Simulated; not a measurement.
# Collinear magnetic orders of YTiGe, part 2 of 2

A self-consistent run ends on one state, which hangs on the start. Several orders of YTiGe are therefore started and their energies compared.

Plane-wave spin-polarised DFT; first run at PBEsol; each input names its own settings.

So far. Step 2 (Order 1, typed as ferro ++): The run ends non-magnetic by the rule used here (no moment over 0.15 μB; the largest is 0.000).

### 3. Order 2, typed as antiferro +−

Level of this step: PBEsol; plane-wave spin-polarised DFT, collinear, default PAW files, self-consistent single point.

Now an order with opposed moments, at the same cutoff and smearing.

File input.yaml:

```yaml
crystal:
  lattice:
    - [-2.0245, 2.0245, 7.629]
    - [2.0245, -2.0245, 7.629]
    - [2.0245, 2.0245, -7.629]
  atoms:
    - { symbol: "Y", position: [0.333, 0.333, 0.0] }
    - { symbol: "Y", position: [0.667, 0.667, 0.0] }
    - { symbol: Ti, position: [0.5, 0.0, 0.5], spin: 1.0 }
    - { symbol: Ti, position: [0.0, 0.5, 0.5], spin: -1.0 }
    - { symbol: Ge, position: [0.136, 0.136, 0.0] }
    - { symbol: Ge, position: [0.864, 0.864, 0.0] }
magnetization:
  spin_polarized: true
kpoints:
  mp_grid: { grid: [16, 16, 16] }
hamiltonian:
  xc: pbesol
scf:
  occupations: { method: fermi_dirac, width: 0.15 }
checkpoint:
  write: ground.run
  compress: false
  write_wavefunctions: false
  write_every: 100000
```

Started as:

```bash
$ dft run input.yaml --threads 4 --pin off --max-ram 8192MiB --backend cpu --events-out ev --progress --plain --runs-dir out
```

Numbers of over 12 decimals in the logs are rounded to 6 here.

The program printed:

```text
basis.fft_grid_basis auto: the FFT boxes are laid along the combinations [[1, 0, 1], [0, 1, 1], [0, 0, 1]] of the cell's own vectors, 4.049, 4.049 and 8.149 Å long. The dense box has 30×30×60 points. Along the cell's own vectors, as sized, it would have 60×60×60, 4.00 times as many. Of the 8 symmetry operations that the crystal satisfies within crystal.symmetry.tolerance (time reversal apart; of a slab, those that ke [...]
band count auto-derived: 47 (N_el = 74.0; filled up to band 37; 46 by the electrons, moments and atoms)
Engine: dft, x86_64-unknown-linux-gnu
Pseudopotentials: kind: paw
Pseudopotential: Y, paw, valence charge 11, recommended cutoff 420 eV (normal), Y.paw
Pseudopotential: Ti, paw, valence charge 12, recommended cutoff 420 eV (normal), Ti.paw
Pseudopotential: Ge, paw, valence charge 14, recommended cutoff 420 eV (normal), Ge.paw
Functional definition: PBEsol
  exchange = pbesol_x
  correlation = pbesol_c
Crystal: 6 atoms, lattice volume = 125.073 Å³
Basis set: ecut = 420 eV, 2477 PW (Γ), FFT grids on a1+a3, a2+a3, a3
Bands: 47, of which v1, the nominal top of the filled ones, is band 37 counted from 1 (36 counted from 0)
Symmetry: 8 space group operations
Space group: Immm (ITA 71), of the structure as read, at distance tolerance 5.0e-5 Å
Magnetic group: BNS 139.535 (UNI 1195), of the structure as read, at distance tolerance 5.0e-5 Å
k-points: 621 of 4096
Non-local potential: Y, projectors of the file, l = 0: 3, l = 1: 2, l = 2: 2, l = 3: 1
Non-local potential: Ti, projectors of the file, l = 0: 3, l = 1: 2, l = 2: 3, l = 3: 1
Non-local potential: Ge, projectors of the file, l = 0: 2, l = 1: 2, l = 2: 3, l = 3: 1
PAW form: soft (Blöchl's): semilocal exchange-correlation on the pseudo side does not see the compensation charge
PAW frozen core: Y, regenerated for the run's functional, and the local potential with it (the file was generated under x = pbe(κ = 0.804, μ = 0.219515), c = pbe(β = 0.066725))
PAW frozen core: Ti, regenerated for the run's functional, and the local potential with it (the file was generated under x = pbe(κ = 0.804, μ = 0.219515), c = pbe(β = 0.066725))
PAW frozen core: Ge, regenerated for the run's functional, and the local potential with it (the file was generated under x = pbe(κ = 0.804, μ = 0.219515), c = pbe(β = 0.066725))
PAW one-centre angular grid: Y, 590 points (default); XC on 64 Gauss nodes
PAW one-centre angular grid: Ti, 590 points (default); XC on 64 Gauss nodes
PAW one-centre angular grid: Ge, 590 points (default); XC on 64 Gauss nodes
Initial density: superposition of atomic densities (chi_scale 0.1, normalization cell, long waves kept (reshape's long-wave potential 0.06 eV rms))
Starting moments: Σ|m| = 2 μB on 2 of 6 sites
Starting magnetic order: altermagnet, d-wave, planar spin-momentum locking; spin-degenerate planes through Γ normal to [1 -1 0], [1 1 2] of the run's lattice
[...]
SCF iter   1: F=—  HF=-21049.969896 eV  |F-HF|=—  |Δ(HF+E_count)|=         —  Δρ=2.97e-2 (↑2.96e-2 ↓2.97e-2)  dr2=7.80e0  dr2_m=6.73e-1  M=0.000 μB ∫|m|=0.367 μB  β_m=0.30  ethr=3.10e-3  ⟨swp⟩=5.8  Hψ=233204  notcnv=0
Mixer restart at iter 1: flushing history
preconditioner: auto → Kerker (q_TF=auto, 2.500 Å⁻¹)  [metal: Δε(μ)=0.002 eV  Ē_g=16.106 eV  σ=0.150 eV  W_gap=0.00  n_scr=34 (ndim 8)  ℏωp=24.4 eV  f_vac=0.000  D(μ)=6.66/eV (n_scr^D=54)]
spin=Collinear: Kerker preconditioning applied to the charge; magnetization (m = ρ↑ − ρ↓) channel mixes plain (no charge-response kernel on spin).
SCF iter   2: F=—  HF=-21049.843682 eV  |F-HF|=—  |Δ(HF+E_count)|=   1.26e-1  Δρ=2.16e-2 (↑2.16e-2 ↓2.16e-2)  dr2=5.90e0  dr2_m=3.21e-1  M=0.000 μB ∫|m|=0.383 μB  β_m=0.65  ethr=3.10e-3  ⟨swp⟩=2.0  Hψ=73878  notcnv=0
SCF iter   3: F=—  HF=-21049.160485 eV  |F-HF|=—  |Δ(HF+E_count)|=   6.83e-1  Δρ=5.14e-3 (↑5.14e-3 ↓5.14e-3)  dr2=1.97e-1  dr2_m=1.58e-3  M=0.000 μB ∫|m|=0.181 μB  β_m=0.59  ethr=3.10e-3  ⟨swp⟩=3.4  Hψ=118179  notcnv=0
SCF iter   4: F=—  HF=-21049.163207 eV  |F-HF|=—  |Δ(HF+E_count)|=   2.72e-3  Δρ=3.01e-3 (↑3.01e-3 ↓3.01e-3)  dr2=6.96e-2  dr2_m=2.84e-4  M=0.000 μB ∫|m|=0.100 μB  β_m=0.69  ethr=2.66e-4  ⟨swp⟩=2.1  Hψ=111114  notcnv=0
SCF iter   5: F=—  HF=-21049.246059 eV  |F-HF|=—  |Δ(HF+E_count)|=   8.29e-2  Δρ=1.29e-3 (↑1.29e-3 ↓1.29e-3)  dr2=1.61e-2  dr2_m=3.04e-4  M=0.000 μB ∫|m|=0.076 μB  β_m=0.82  ethr=9.40e-5  ⟨swp⟩=2.3  Hψ=111407  notcnv=0
SCF iter   6: F=—  HF=-21049.247042 eV  |F-HF|=—  |Δ(HF+E_count)|=   9.83e-4  Δρ=6.30e-4 (↑6.26e-4 ↓6.30e-4)  dr2=1.48e-3  dr2_m=2.88e-4  M=0.000 μB ∫|m|=0.048 μB  β_m=0.86  ethr=2.18e-5  ⟨swp⟩=2.2  Hψ=77910  notcnv=0
SCF iter   7: F=—  HF=-21049.246761 eV  |F-HF|=—  |Δ(HF+E_count)|=   2.82e-4  Δρ=2.96e-4 (↑2.96e-4 ↓2.94e-4)  dr2=2.99e-4  dr2_m=6.27e-5  M=0.000 μB ∫|m|=0.023 μB  β_m=0.93  ethr=2.01e-6  ⟨swp⟩=2.0  Hψ=75180  notcnv=0
SCF iter   8: F=—  HF=-21049.246831 eV  |F-HF|=—  |Δ(HF+E_count)|=   7.06e-5  Δρ=1.76e-4 (↑1.73e-4 ↓1.76e-4)  dr2=2.82e-4  dr2_m=1.60e-5  M=0.000 μB ∫|m|=0.013 μB  β_m=0.96  ethr=4.04e-7  ⟨swp⟩=2.0  Hψ=104206  notcnv=0
SCF iter   9: F=—  HF=-21049.246839 eV  |F-HF|=—  |Δ(HF+E_count)|=   7.33e-6  Δρ=1.15e-4 (↑1.15e-4 ↓1.14e-4)  dr2=6.33e-5  dr2_m=1.08e-5  M=0.000 μB ∫|m|=0.008 μB  β_m=0.98  ethr=3.81e-7  ⟨swp⟩=1.9  Hψ=61530  notcnv=0
SCF iter  10: F=—  HF=-21049.246840 eV  |F-HF|=—  |Δ(HF+E_count)|=   1.47e-6  Δρ=2.97e-5 (↑2.77e-5 ↓2.97e-5)  dr2=1.41e-5  dr2_m=2.13e-7  M=0.000 μB ∫|m|=0.002 μB  β_m=0.99  ethr=8.55e-8  ⟨swp⟩=2.0  Hψ=70482  notcnv=0
SCF iter  11: F=—  HF=-21049.246840 eV  |F-HF|=—  |Δ(HF+E_count)|=   9.05e-8  Δρ=9.65e-6 (↑9.65e-6 ↓8.61e-6)  dr2=1.47e-6  dr2_m=2.49e-8  M=0.000 μB ∫|m|=0.000 μB  β_m=1.00  ethr=1.90e-8  ⟨swp⟩=2.0  Hψ=62520  notcnv=0
SCF iter  12: F=—  HF=-21049.246840 eV  |F-HF|=—  |Δ(HF+E_count)|=   3.56e-9  Δρ=3.12e-6 (↑1.76e-6 ↓3.12e-6)  dr2=5.95e-8  dr2_m=1.49e-9  M=0.000 μB ∫|m|=0.000 μB  β_m=0.85  ethr=1.99e-9  ⟨swp⟩=2.0  Hψ=66964  notcnv=0
SCF iter  13: F=—  HF=-21049.246840 eV  |F-HF|=—  |Δ(HF+E_count)|=   2.49e-9  Δρ=7.57e-7 (↑7.57e-7 ↓6.59e-7)  dr2=2.70e-9  dr2_m=4.66e-11  M=0.000 μB ∫|m|=0.000 μB  β_m=0.79  ethr=8.05e-11  ⟨swp⟩=2.1  Hψ=103241  notcnv=0
SCF iter  14: F=-21049.246840 eV  HF=-21049.246840 eV  |F-HF|=4.67e-9  |Δ(HF+E_count)|=  5.46e-11  Δρ=8.28e-7 (↑8.28e-7 ↓7.11e-7)  dr2=4.92e-9  dr2_m=7.34e-12  M=0.000 μB ∫|m|=0.000 μB  ethr=3.65e-12  ⟨swp⟩=1.0  Hψ=157798  notcnv=0
SCF 1 converged in 14 iterations: F = -21049.246840 eV  dr2 = 4.92e-9
[...]
```

Elapsed: 5 min, on 4 threads of Intel Xeon 6975P-C (Granite Rapids), shared host; peak memory 6.4 GiB.

The run was cut off at the time limit after its SCF loop had closed; no result of it is taken.

### 4. Order 3, typed as antiferro q=(0,0,1/2) +−+−

Wavevectors q are in fractions of the reciprocal vectors of the first cell as typed.

This order needs a doubled cell of 12 atoms.

input.yaml, the sections that differ from step 3:

```yaml
crystal:
  lattice:
    - [-2.0245, 2.0245, 7.629]
    - [2.0245, -2.0245, 7.629]
    - [4.049, 4.049, -15.258]
  atoms:
    - { symbol: "Y", position: [0.333, 0.333, 0.0] }
    - { symbol: "Y", position: [0.333, 0.333, 0.5] }
    - { symbol: "Y", position: [0.667, 0.667, 0.0] }
    - { symbol: "Y", position: [0.667, 0.667, 0.5] }
    - { symbol: Ti, position: [0.5, 0.0, 0.25], spin: 1.0 }
    - { symbol: Ti, position: [0.5, 0.0, 0.75], spin: -1.0 }
    - { symbol: Ti, position: [0.0, 0.5, 0.25], spin: 1.0 }
    - { symbol: Ti, position: [0.0, 0.5, 0.75], spin: -1.0 }
    - { symbol: Ge, position: [0.136, 0.136, 0.0] }
    - { symbol: Ge, position: [0.136, 0.136, 0.5] }
    - { symbol: Ge, position: [0.864, 0.864, 0.0] }
    - { symbol: Ge, position: [0.864, 0.864, 0.5] }
kpoints:
  mp_grid: { grid: [16, 16, 8] }
# magnetization, hamiltonian, scf, checkpoint: as in step 3
```

The program printed:

```text
[...]
Crystal: 12 atoms, lattice volume = 250.146 Å³
Basis set: ecut = 420 eV, 4931 PW (Γ), FFT grids on a1+a2+a3, a2, −a1+a2
Bands: 94, of which v1, the nominal top of the filled ones, is band 74 counted from 1 (73 counted from 0)
Symmetry: 8 space group operations
[...]
k-points: 333 of 2048
[...]
Starting moments: Σ|m| = 4 μB on 4 of 12 sites
[...]
k-point 0 ↑: bands = [... 70 lower, 11.2982, 11.4080, 11.4725, 11.4992, 11.7110, 11.7177, 11.7864, 11.7864, ... 16 higher]
  k-point 1 ↑: bands = [... 70 lower, 11.0321, 11.3335, 11.4972, 11.5467, 11.5467, 11.6594, 11.7176, 11.8524, ... 16 higher]
  k-point 2 ↑: bands = [... 70 lower, 11.0060, 11.2934, 11.4238, 11.5161, 11.6862, 11.7262, 11.7672, 11.8042, ... 16 higher]
  k-point 332 ↓: bands = [... 70 lower, 11.3821, 11.3821, 11.6065, 11.6065, 11.6797, 11.6797, 12.5080, 12.5080, ... 16 higher]
[key lines of the parts left out:]
SCF converged after 15 iterations
Magnetization: 0.0000 μB (74.0000 up, 74.0000 down)
Free energy (F): -42098.493670 eV
Fermi energy:    11.705032 eV
```

It took 3.5 min on 4 threads; peak memory 6.3 GiB; 13 min of CPU time.

The site moment vanishes on all atoms.

The run ends non-magnetic by the rule used here (no moment over 0.15 μB; the largest is 0.000).

### 5. Start 4: antiferro q=(0,1/2,0) +−+−

The cell is doubled to 12 atoms to hold this order.

This run holds the same structure in another cell (b 8.149 → 16.297 Å, c 16.297 → 8.149 Å).

input.yaml, the sections that differ from step 4:

```yaml
crystal:
  lattice:
    - [-2.0245, 2.0245, 7.629]
    - [4.049, -4.049, 15.258]
    - [2.0245, 2.0245, -7.629]
  atoms:
    - { symbol: "Y", position: [0.333, 0.1665, 0.0] }
    - { symbol: "Y", position: [0.333, 0.6665, 0.0] }
    - { symbol: "Y", position: [0.667, 0.3335, 0.0] }
    - { symbol: "Y", position: [0.667, 0.8335, 0.0] }
    - { symbol: Ti, position: [0.5, 0.0, 0.5], spin: 1.0 }
    - { symbol: Ti, position: [0.5, 0.5, 0.5], spin: -1.0 }
    - { symbol: Ti, position: [0.0, 0.25, 0.5], spin: 1.0 }
    - { symbol: Ti, position: [0.0, 0.75, 0.5], spin: -1.0 }
    - { symbol: Ge, position: [0.136, 0.068, 0.0] }
    - { symbol: Ge, position: [0.136, 0.568, 0.0] }
    - { symbol: Ge, position: [0.864, 0.432, 0.0] }
    - { symbol: Ge, position: [0.864, 0.932, 0.0] }
kpoints:
  mp_grid: { grid: [16, 8, 16] }
# magnetization, hamiltonian, scf, checkpoint: as in step 4
```

The program printed:

```text
basis.fft_grid_basis auto: the FFT boxes are laid along the combinations [[1, 0, 1], [0, 1, 2], [0, 0, 1]] of the cell's own vectors, 4.049, 8.098 and 8.149 Å long. The dense box has 30×60×60 points. Along the cell's own vectors, as sized, it would have 60×120×60, 4.00 times as many. Of the 2 symmetry operations that the crystal satisfies within crystal.symmetry.tolerance (time reversal apart; of a slab, those that k [...]
band count auto-derived: 94 (N_el = 148.0; filled up to band 74; 92 by the electrons, moments and atoms)
Engine: dft, x86_64-unknown-linux-gnu
[...]
Functional definition: PBEsol
  exchange = pbesol_x
  correlation = pbesol_c
name one with --spill-dir DIR, on a local disk that has 3.77 GiB free on top of a fifth of its size, which is kept free (a 1 TiB disk: 208.57 GiB free)
with nothing else changed it takes a maximum of at least 8.21 GiB, with nothing to spare, and 9.03 GiB leaves up to a tenth: --max-ram 9.03GiB where that set the maximum, else more of the term that did, and with no share typed, where 9.03 GiB is over 0.88 of the host's memory or its container's limit, a share of 0.88 or more that holds the maximum too (--max-ram-frac F), where one does; The budget is ten elevenths of [...]
```

Wall time 2.2 s (4 threads); peak memory 0.4 GiB.

The input was rejected at the start.

### 6. Summary of results

* lowest state found: non-magnetic
* starts that kept a moment: 0 of 2

What this shows: None of the 2 starts keeps a moment, so these runs find no magnetism at this level; orders in larger cells may still exist. The runs' energies spread over under 0.001 meV an atom. Not in the ranking, since the run did not finish: «antiferro +−» and «antiferro q=(0,1/2,0) +−+−».

To bear in mind: Only free energies at a smearing of 0.15 eV are compared; with states at the Fermi level the differences shift at zero width. Only 1 distinct end states were reached, which is no proof of the ground state: further patterns and wavevectors are not in the ranking. The cell is a database entry; whether it is the phase that this substance takes at low temperature was not checked, so the results belong to this structure alone.

[Logs and program files are shortened in this print: banners, set-up blocks, solver, clock and traceback lines can be left out without a mark of their own.]

[Logs are printed without paths, hosts, clocks, repeated set-up lines and the standing remarks that a program may print on its own settings, such as how far it seeks lower states.]

[Hosts, paths, dates, database ids (printed as entryN), source tags and the programs' standing remarks are cut or masked in the printed files.]

[Where a cell is said to come from a database of computed structures, the database is the Materials Project.]
